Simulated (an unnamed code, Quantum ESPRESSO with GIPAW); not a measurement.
# Solid-state NMR of KSiH3 by GIPAW

Aim: the magnetic shielding tensor of every site in KSiH3 and the field gradients at its nuclei.

Main program and level: Quantum ESPRESSO with GIPAW 8.0dev (patched build); DFT, PBEsol, plane-wave PAW (pslibrary 1.0.0 recipes), scalar-relativistic, GIPAW; a patched development version of the program.

### 1. The starting structure

It takes space group Pnma (No. 62, orthorhombic). Conventional cell: a = 8.800 Å, b = 5.416 Å, c = 6.823 Å, α = 90.00°, β = 90.00°, γ = 90.00°. K has 9 H at 2.78 to 2.94 Å and 6 Si at 3.59 to 3.67 Å nearest. Nearest to Si lie 8 H at 1.55 to 3.65 Å and 2 Si at 3.46 Å and 6 K at 3.59 to 3.67 Å. H has 1 Si at 1.55 Å and 4 H at 2.26 to 2.81 Å and 3 K at 2.90 to 2.94 Å nearest. Nearest to H lie 1 Si at 1.56 Å and 3 H at 2.25 to 2.81 Å and 3 K at 2.78 to 2.85 Å. Farther neighbours are not listed.

The cell is an entry of the Crystallography Open Database; it need not be the form that is stable at ambient conditions.

This structure had its atoms relaxed beforehand (DFT, PBEsol, plane-wave PAW (pslibrary 1.0.0 recipes), Quantum ESPRESSO with GIPAW), starting from the database entry, since shieldings follow bond lengths closely.

### 2. The SCF step

GIPAW is a response on top of the ground state, so the wavefunctions come first. Their errors pass straight into the induced current, hence the tight threshold. No empty states are asked for: the response is solved without them. The mesh has a spacing of 0.24 Å⁻¹ at most. The PAW files were made with ld1.x from the pslibrary 1.0.0 recipes, with GIPAW reconstruction switched on.

Contents of run_scf.py:

```python
from ase import Atoms
from ase.calculators.espresso import Espresso, EspressoProfile

atoms = Atoms(
    ['K', 'K', 'K', 'K', 'Si', 'Si', 'Si', 'Si', 'H', 'H', 'H', 'H', 'H', 'H', 'H', 'H', 'H', 'H', 'H', 'H'],
    cell=[
        [8.80000000, 0.00000000, 0.00000000],
        [0.00000000, 5.41600000, 0.00000000],
        [0.00000000, 0.00000000, 6.82300000],
    ],
    scaled_positions=[
        [0.81485535, 0.75000000, 0.84692923],
        [0.68514465, 0.25000000, 0.34692923],
        [0.31485535, 0.75000000, 0.65307077],
        [0.18514465, 0.25000000, 0.15307077],
        [0.95484291, 0.75000000, 0.35309154],
        [0.54515709, 0.25000000, 0.85309154],
        [0.45484291, 0.75000000, 0.14690846],
        [0.04515709, 0.25000000, 0.64690846],
        [0.12677295, 0.75000000, 0.30320742],
        [0.37322705, 0.25000000, 0.80320742],
        [0.62677295, 0.75000000, 0.19679258],
        [0.87322705, 0.25000000, 0.69679258],
        [0.08095404, 0.04268488, 0.79902170],
        [0.41904596, 0.95731512, 0.29902170],
        [0.58095404, 0.45731512, 0.70097830],
        [0.91904596, 0.54268488, 0.20097830],
        [0.91904596, 0.95731512, 0.20097830],
        [0.58095404, 0.04268488, 0.70097830],
        [0.41904596, 0.54268488, 0.29902170],
        [0.08095404, 0.45731512, 0.79902170],
    ],
    pbc=True,
)
atoms.calc = Espresso(
    profile=EspressoProfile(command='mpirun -np 4 pw.x -nk 4', pseudo_dir='./'),
    pseudopotentials={
        'K': 'K.pbesol-spn-kjpaw_psl.1.0.0-gipaw.UPF',
        'Si': 'Si.pbesol-n-kjpaw_psl.1.0.0-gipaw.UPF',
        'H': 'H.pbesol-kjpaw_psl.1.0.0-gipaw.UPF',
    },
    input_data={
        'control': {'calculation': 'scf', 'prefix': 'x', 'outdir': './tmp/'},
        'system': {'ecutwfc': 55, 'ecutrho': 330, 'nbnd': 32},
        'electrons': {'conv_thr': 1.0e-10, 'mixing_beta': 0.7, 'electron_maxstep': 100},
    },
    kpts=(3, 5, 4),
    koffset=(1, 1, 1),
)
print('energy', atoms.get_potential_energy(), 'eV')
```

ASE writes espresso.pwi from it and starts pw.x, whose log goes to espresso.pwo.

Command:

```console
python run_scf.py
```

The program printed:

```text
Warning: card &CELL ignored
Warning: card &FCP ignored
Warning: card &RISM ignored

     using ibrav=0 with symmetry is DISCOURAGED, use correct ibrav instead

     bravais-lattice index     =            0
     lattice parameter (alat)  =      16.6296  a.u.
     unit-cell volume          =    2194.4885 (a.u.)^3
     number of atoms/cell      =           20
     number of atomic types    =            3
     number of electrons       =        64.00
     number of Kohn-Sham states=           32
     kinetic-energy cutoff     =      55.0000  Ry
     charge density cutoff     =     330.0000  Ry
     scf convergence threshold =      1.0E-10
     mixing beta               =       0.7000
     number of iterations used =            8  plain     mixing
     Exchange-correlation= SLA-PW-PSX-PSC
                           (   1   4  10   8   0   0   0)
[...]
K                 9.00    39.09830     K ( 1.00)
     Si                4.00    28.08500     Si( 1.00)
     H                 1.00     1.00800     H ( 1.00)

      8 Sym. Ops., with inversion, found ( 6 have fractional translation)
[...]
number of k points=    12
[...]
Dense  grid:   222221 G-vectors     FFT dimensions: ( 100,  60,  80)

     Smooth grid:   120947 G-vectors     FFT dimensions: (  80,  50,  64)

     Initial potential from superposition of free atoms

     starting charge      63.9234, renormalised to      64.0000
     Starting wfcs are   60 randomized atomic wfcs

     Self-consistent Calculation

     iteration #  1     ecut=    55.00 Ry     beta= 0.70
     Davidson diagonalization with overlap
     ethr =  1.00E-02,  avg # of iterations =  2.0

     total energy              =    -641.92905908 Ry
     estimated scf accuracy    <       0.81315058 Ry

     iteration #  2     ecut=    55.00 Ry     beta= 0.70
     Davidson diagonalization with overlap
     ethr =  1.27E-03,  avg # of iterations =  2.0

     total energy              =    -642.03219762 Ry
     estimated scf accuracy    <       0.02004397 Ry

     iteration #  3     ecut=    55.00 Ry     beta= 0.70
     Davidson diagonalization with overlap
     ethr =  3.13E-05,  avg # of iterations =  4.5

     total energy              =    -642.04197567 Ry
     estimated scf accuracy    <       0.00132386 Ry

[...]
total energy              =    -642.04228292 Ry
[...]
iteration #  8     ecut=    55.00 Ry     beta= 0.70
     Davidson diagonalization with overlap
     ethr =  4.64E-11,  avg # of iterations =  5.1

     total energy              =    -642.04228294 Ry
     estimated scf accuracy    <          2.1E-09 Ry

     iteration #  9     ecut=    55.00 Ry     beta= 0.70
     Davidson diagonalization with overlap
     ethr =  3.30E-12,  avg # of iterations =  4.2

     End of self-consistent calculation
     [one-electron energies left out]

!    total energy              =    -642.04228294 Ry
     total all-electron energy =     -7140.673148 Ry
     estimated scf accuracy    <          7.6E-11 Ry

     The total energy is the sum of the following terms:
     one-electron contribution =    -100.12990891 Ry
     hartree contribution      =      68.21316080 Ry
     xc contribution           =     -76.74609651 Ry
     ewald contribution        =    -179.46280424 Ry
     one-center paw contrib.   =    -353.91663408 Ry

     convergence has been achieved in   9 iterations
[...]
JOB DONE.
```

Wall time 63 s (4 MPI ranks of Arm Neoverse V1, shared host); peak memory 1.6 GiB.

It converged in 9 cycles to an estimated accuracy of 8e-11 Ry, on 12 irreducible k-points.

### 3. GIPAW: job nmr

The job finds the current that a weak uniform field induces (applied as a long wave, q_gipaw) and the field that this current makes at each nucleus. On atoms with p or d valence electrons much of the paramagnetic part arises close to the nucleus, where the PAW partial waves rebuild the true states. pawproj makes the reconstruction use the PAW data sets' own projectors.

Contents of nmr.in:

```
&inputgipaw
  job = 'nmr'
  prefix = 'x'
  tmp_dir = './tmp/'
  restart_mode = 'from_scratch'
  verbosity = 'low'
  q_gipaw = 0.01
  spline_ps = .true.
  conv_threshold = 1.0d-11
  use_nmr_macroscopic_shape = .false.
  pawproj(1) = .true.
  pawproj(2) = .true.
  pawproj(3) = .true.
/
```

Command:

```console
mpirun -np 4 gipaw.x -in nmr.in > nmr.out
```

The program printed:

```text
[banner, memory and clock lines left out]
[a note of our patched build left out]

     Parallelizing q-star over 1 images

     IMPORTANT: XC functional enforced from input :
     Exchange-correlation= PBESOL
                           (   1   4  10   8   0   0   0)
     Any further DFT definition will be discarded
     Please, verify this is what you really want

[...]
projs nearly linearly dependent: l=0  n1,n2= 1, 2  s=  0.99583929
[...]
projs nearly linearly dependent: l=0  n1,n2= 1, 2  s=  0.99970544
[...]
alpha_pv=     59.1925 eV

     spline_ps is .false., expect some extrapolation errors

     q-space interpolation up to    66.00 Rydberg

     GIPAW job: nmr
     NMR macroscopic correction: no
[...]
Computing the magnetic susceptibility     isolve=0    ethr=  0.1000E-10
     Starting from scratch
     k-point #    1 of    12      pool #  1    cpu time:       2.6
[...]
End of magnetic susceptibility calculation

     f-sum rule (1st term):
           -67.0614          0.0000          0.0000
             0.0000        -67.0677          0.0000
             0.0000          0.0000        -67.0414

     f-sum rule (2nd term):
            -0.4341          0.0000          0.0000
             0.0000         -0.4307          0.0000
             0.0000          0.0000         -0.4620

     f-sum rule (should be   -67.4989):
           -67.4956          0.0000          0.0000
             0.0000        -67.4984          0.0000
             0.0000          0.0000        -67.5034

[... susceptibilities left out ...]
     Contributions to the NMR chemical shifts: -------------------------------

     Macroscopic shape contribution in ppm:                    0.00
             0.0000          0.0000          0.0000
             0.0000          0.0000          0.0000
             0.0000          0.0000          0.0000

     Core contribution in ppm:

     Atom  1  K   pos: (  0.814855  0.461591  0.656659)  core sigma:        1192.38
     Atom  2  K   pos: (  0.685145  0.153864  0.268988)  core sigma:        1192.38
     Atom  3  K   pos: (  0.314855  0.461591  0.506352)  core sigma:        1192.38
     Atom  4  K   pos: (  0.185145  0.153864  0.118682)  core sigma:        1192.38
     Atom  5  Si  pos: (  0.954843  0.461591  0.273766)  core sigma:         836.91
     Atom  6  Si  pos: (  0.545157  0.153864  0.661437)  core sigma:         836.91
     Atom  7  Si  pos: (  0.454843  0.461591  0.113904)  core sigma:         836.91
     Atom  8  Si  pos: (  0.045157  0.153864  0.501575)  core sigma:         836.91
     Atom  9  H   pos: (  0.126773  0.461591  0.235089)  core sigma:           0.00
     Atom 10  H   pos: (  0.373227  0.153864  0.622760)  core sigma:           0.00
     Atom 11  H   pos: (  0.626773  0.461591  0.152581)  core sigma:           0.00
     Atom 12  H   pos: (  0.873227  0.153864  0.540252)  core sigma:           0.00
     Atom 13  H   pos: (  0.080954  0.026271  0.619514)  core sigma:           0.00
     Atom 14  H   pos: (  0.419046  0.589184  0.231844)  core sigma:           0.00
     Atom 15  H   pos: (  0.580954  0.281457  0.543497)  core sigma:           0.00
     Atom 16  H   pos: (  0.919046  0.333998  0.155827)  core sigma:           0.00
     Atom 17  H   pos: (  0.919046  0.589184  0.155827)  core sigma:           0.00
     Atom 18  H   pos: (  0.580954  0.026271  0.543497)  core sigma:           0.00
     Atom 19  H   pos: (  0.419046  0.333998  0.231844)  core sigma:           0.00
     Atom 20  H   pos: (  0.080954  0.281457  0.619514)  core sigma:           0.00

     Bare contribution in ppm:

     Atom  1  K   pos: (  0.814855  0.461591  0.656659)  bare sigma:         118.75
[...]
Atom  2  K   pos: (  0.685145  0.153864  0.268988)  bare sigma:         118.75
[...]
Atom  3  K   pos: (  0.314855  0.461591  0.506352)  bare sigma:         118.75
[...]
Atom  4  K   pos: (  0.185145  0.153864  0.118682)  bare sigma:         118.75
[...]
Atom  5  Si  pos: (  0.954843  0.461591  0.273766)  bare sigma:          -0.35
[...]
Atom  6  Si  pos: (  0.545157  0.153864  0.661437)  bare sigma:          -0.35
[...]
Atom  7  Si  pos: (  0.454843  0.461591  0.113904)  bare sigma:          -0.35
[...]
Atom  8  Si  pos: (  0.045157  0.153864  0.501575)  bare sigma:          -0.35
[...]
Atom  9  H   pos: (  0.126773  0.461591  0.235089)  bare sigma:          21.19
[...]
Atom 10  H   pos: (  0.373227  0.153864  0.622760)  bare sigma:          21.19
[...]
Atom 11  H   pos: (  0.626773  0.461591  0.152581)  bare sigma:          21.19
[...]
Atom 12  H   pos: (  0.873227  0.153864  0.540252)  bare sigma:          21.19
[...]
Atom 13  H   pos: (  0.080954  0.026271  0.619514)  bare sigma:          21.03
[...]
Atom 14  H   pos: (  0.419046  0.589184  0.231844)  bare sigma:          21.03
[...]
Atom 15  H   pos: (  0.580954  0.281457  0.543497)  bare sigma:          21.03
[...]
Atom 13  H   pos: (  0.080954  0.026271  0.619514)  para_oo sigma:           0.00
[...]
Atom 14  H   pos: (  0.419046  0.589184  0.231844)  para_oo sigma:           0.00
[...]
Atom 15  H   pos: (  0.580954  0.281457  0.543497)  para_oo sigma:           0.00
[...]
Atom 16  H   pos: (  0.919046  0.333998  0.155827)  para_oo sigma:           0.00
[...]
Atom 17  H   pos: (  0.919046  0.589184  0.155827)  para_oo sigma:           0.00
[...]
Atom 18  H   pos: (  0.580954  0.026271  0.543497)  para_oo sigma:           0.00
[...]
Atom 19  H   pos: (  0.419046  0.333998  0.231844)  para_oo sigma:           0.00
[...]
Atom 20  H   pos: (  0.080954  0.281457  0.619514)  para_oo sigma:           0.00
[...]
Paramagnetic US L_R Q_R contribution in ppm:

     Atom  1  K   pos: (  0.814855  0.461591  0.656659)  para_lq sigma:         109.22
[...]
Atom  2  K   pos: (  0.685145  0.153864  0.268988)  para_lq sigma:         109.22
[...]
Atom  3  K   pos: (  0.314855  0.461591  0.506352)  para_lq sigma:         109.22
[...]
Atom  4  K   pos: (  0.185145  0.153864  0.118682)  para_lq sigma:         109.22
[...]
Atom  5  Si  pos: (  0.954843  0.461591  0.273766)  para_lq sigma:          21.21
[...]
Atom  6  Si  pos: (  0.545157  0.153864  0.661437)  para_lq sigma:          21.21
[...]
Atom  7  Si  pos: (  0.454843  0.461591  0.113904)  para_lq sigma:          21.21
[...]
Atom  8  Si  pos: (  0.045157  0.153864  0.501575)  para_lq sigma:          21.21
[...]
Atom  9  H   pos: (  0.126773  0.461591  0.235089)  para_lq sigma:           0.00
[...]
Atom 10  H   pos: (  0.373227  0.153864  0.622760)  para_lq sigma:           0.00
[...]
Atom 11  H   pos: (  0.626773  0.461591  0.152581)  para_lq sigma:           0.00
[...]
Atom 12  H   pos: (  0.873227  0.153864  0.540252)  para_lq sigma:           0.00
[...]
Atom 13  H   pos: (  0.080954  0.026271  0.619514)  para_lq sigma:           0.00
[...]
Atom 14  H   pos: (  0.419046  0.589184  0.231844)  para_lq sigma:           0.00
[...]
Atom 15  H   pos: (  0.580954  0.281457  0.543497)  para_lq sigma:           0.00
[...]
Atom 16  H   pos: (  0.919046  0.333998  0.155827)  para_lq sigma:           0.00
[...]
Atom 17  H   pos: (  0.919046  0.589184  0.155827)  para_lq sigma:           0.00
[...]
Atom 18  H   pos: (  0.580954  0.026271  0.543497)  para_lq sigma:           0.00
[...]
Atom 19  H   pos: (  0.419046  0.333998  0.231844)  para_lq sigma:           0.00
[...]
Atom 20  H   pos: (  0.080954  0.281457  0.619514)  para_lq sigma:           0.00
[...]
Total NMR chemical shifts in ppm: ---------------------------------------
     (adopting the Simpson convention for anisotropy and asymmetry)-----------

     Atom  1  K   pos: (  0.814855  0.461591  0.656659)  Total sigma:        1161.84
          1154.4046          0.0000         10.6116
            -0.0000       1152.2794         -0.0000
             6.4890         -0.0000       1178.8347

     K       1    anisotropy:     29.54    eta:    0.0289
[...]
Atom  2  K   pos: (  0.685145  0.153864  0.268988)  Total sigma:        1161.84
[... its tensor is left out ...]
     Atom  3  K   pos: (  0.314855  0.461591  0.506352)  Total sigma:        1161.84
[... its tensor is left out ...]
     Atom  4  K   pos: (  0.185145  0.153864  0.118682)  Total sigma:        1161.84
[... its tensor is left out ...]
     Atom  5  Si  pos: (  0.954843  0.461591  0.273766)  Total sigma:         479.86
           483.3011         -0.0000         -4.9631
            -0.0000        476.7745         -0.0000
            -9.7840         -0.0000        479.5073

     Si      5    anisotropy:     13.74    eta:    0.3259
[...]
Atom  6  Si  pos: (  0.545157  0.153864  0.661437)  Total sigma:         479.86
[... its tensor is left out ...]
     Atom  7  Si  pos: (  0.454843  0.461591  0.113904)  Total sigma:         479.86
[... its tensor is left out ...]
     Atom  8  Si  pos: (  0.045157  0.153864  0.501575)  Total sigma:         479.86
[... its tensor is left out ...]
     Atom  9  H   pos: (  0.126773  0.461591  0.235089)  Total sigma:          22.16
            23.2202          0.0000          0.4619
             0.0000         22.8577          0.0000
            -0.4655         -0.0000         20.3887

     H       9    anisotropy:     -2.65    eta:    0.2051
[...]
Atom 10  H   pos: (  0.373227  0.153864  0.622760)  Total sigma:          22.16
[... its tensor is left out ...]
     Atom 11  H   pos: (  0.626773  0.461591  0.152581)  Total sigma:          22.16
[... its tensor is left out ...]
     Atom 12  H   pos: (  0.873227  0.153864  0.540252)  Total sigma:          22.16
[... its tensor is left out ...]
     Atom 13  H   pos: (  0.080954  0.026271  0.619514)  Total sigma:          22.01
            22.4071          0.4603          1.2037
             0.8287         21.9285          0.3725
             0.7921         -0.2198         21.6804

     H      13    anisotropy:      2.01    eta:    0.6857
[...]
Atom 14  H   pos: (  0.419046  0.589184  0.231844)  Total sigma:          22.01
[... its tensor is left out ...]
     Atom 15  H   pos: (  0.580954  0.281457  0.543497)  Total sigma:          22.01
[... its tensor is left out ...]
     Atom 16  H   pos: (  0.919046  0.333998  0.155827)  Total sigma:          22.01
[... its tensor is left out ...]
     Atom 17  H   pos: (  0.919046  0.589184  0.155827)  Total sigma:          22.01
[... its tensor is left out ...]
     Atom 18  H   pos: (  0.580954  0.026271  0.543497)  Total sigma:          22.01
[... its tensor is left out ...]
     Atom 19  H   pos: (  0.419046  0.333998  0.231844)  Total sigma:          22.01
[... its tensor is left out ...]
     Atom 20  H   pos: (  0.080954  0.281457  0.619514)  Total sigma:          22.01
[... its tensor is left out ...]
```

Run time: 17 min. Hardware: 4 MPI ranks; peak memory 0.89 GiB; 69 min of CPU time.

The f-sum rule is met to 0.0045 of 67.5 (0.007 %). Converged shieldings require that this miss be small, but a small miss does not prove them.

From the symmetric part of each tensor, with principal values σ11 ≤ σ22 ≤ σ33: σ_iso is their mean, the span is σ33 − σ11 and the skew 3(σ_iso − σ22)/span. (gipaw.x prints an anisotropy in another convention.)

```csv
site,atom no.,atoms in cell,σ_iso (ppm),span (ppm),skew
K,1,4,1161.8,29.8,0.96
Si,5,4,479.9,15.2,0.61
H(1),9,4,22.16,2.83,-0.74
H(2),13,8,22.01,2.47,0.26
```

The macroscopic shape term is switched off. For a spherical sample the valence susceptibility of this run would add about 7 ppm to every site, a rough estimate, since the susceptibility converges slowly and lacks part of the PAW terms. Differences within the crystal don't depend on it, but shieldings of different compounds can't be compared to better than a few ppm without it.

In this run the largest span is that of K (site symmetry m), with principal values 1151.7, 1152.3 and 1181.5 ppm.

How the isotropic values are made up (ppm). The core part is that of the free atom's core; bare is the current of the smooth valence states; the last two are what the PAW spheres add to the diamagnetic and the paramagnetic current:

```csv
site,core,bare,"reconstruction, dia","reconstruction, para"
K,1192.4,118.8,-3.5,-145.8
Si,836.9,-0.3,1.6,-358.3
H(1),0.0,21.2,1.0,0.0
H(2),0.0,21.0,1.0,0.0
```

(Part 1 of 2 ends here.)

[Banner, clock, file and message-heading lines were taken out of the pw.x and gipaw.x logs.]

[Logs are printed without paths, hosts, clocks, repeated set-up lines and the standing remarks that a program may print on its own settings, such as how far it seeks lower states.]

[Hosts, paths, dates, database ids (printed as entryN), source tags and the programs' standing remarks are cut or masked in the printed files.]

[Where no reference line passes its bar on scatter, no shift is given, so a measured shift of this compound may stand uncompared.]
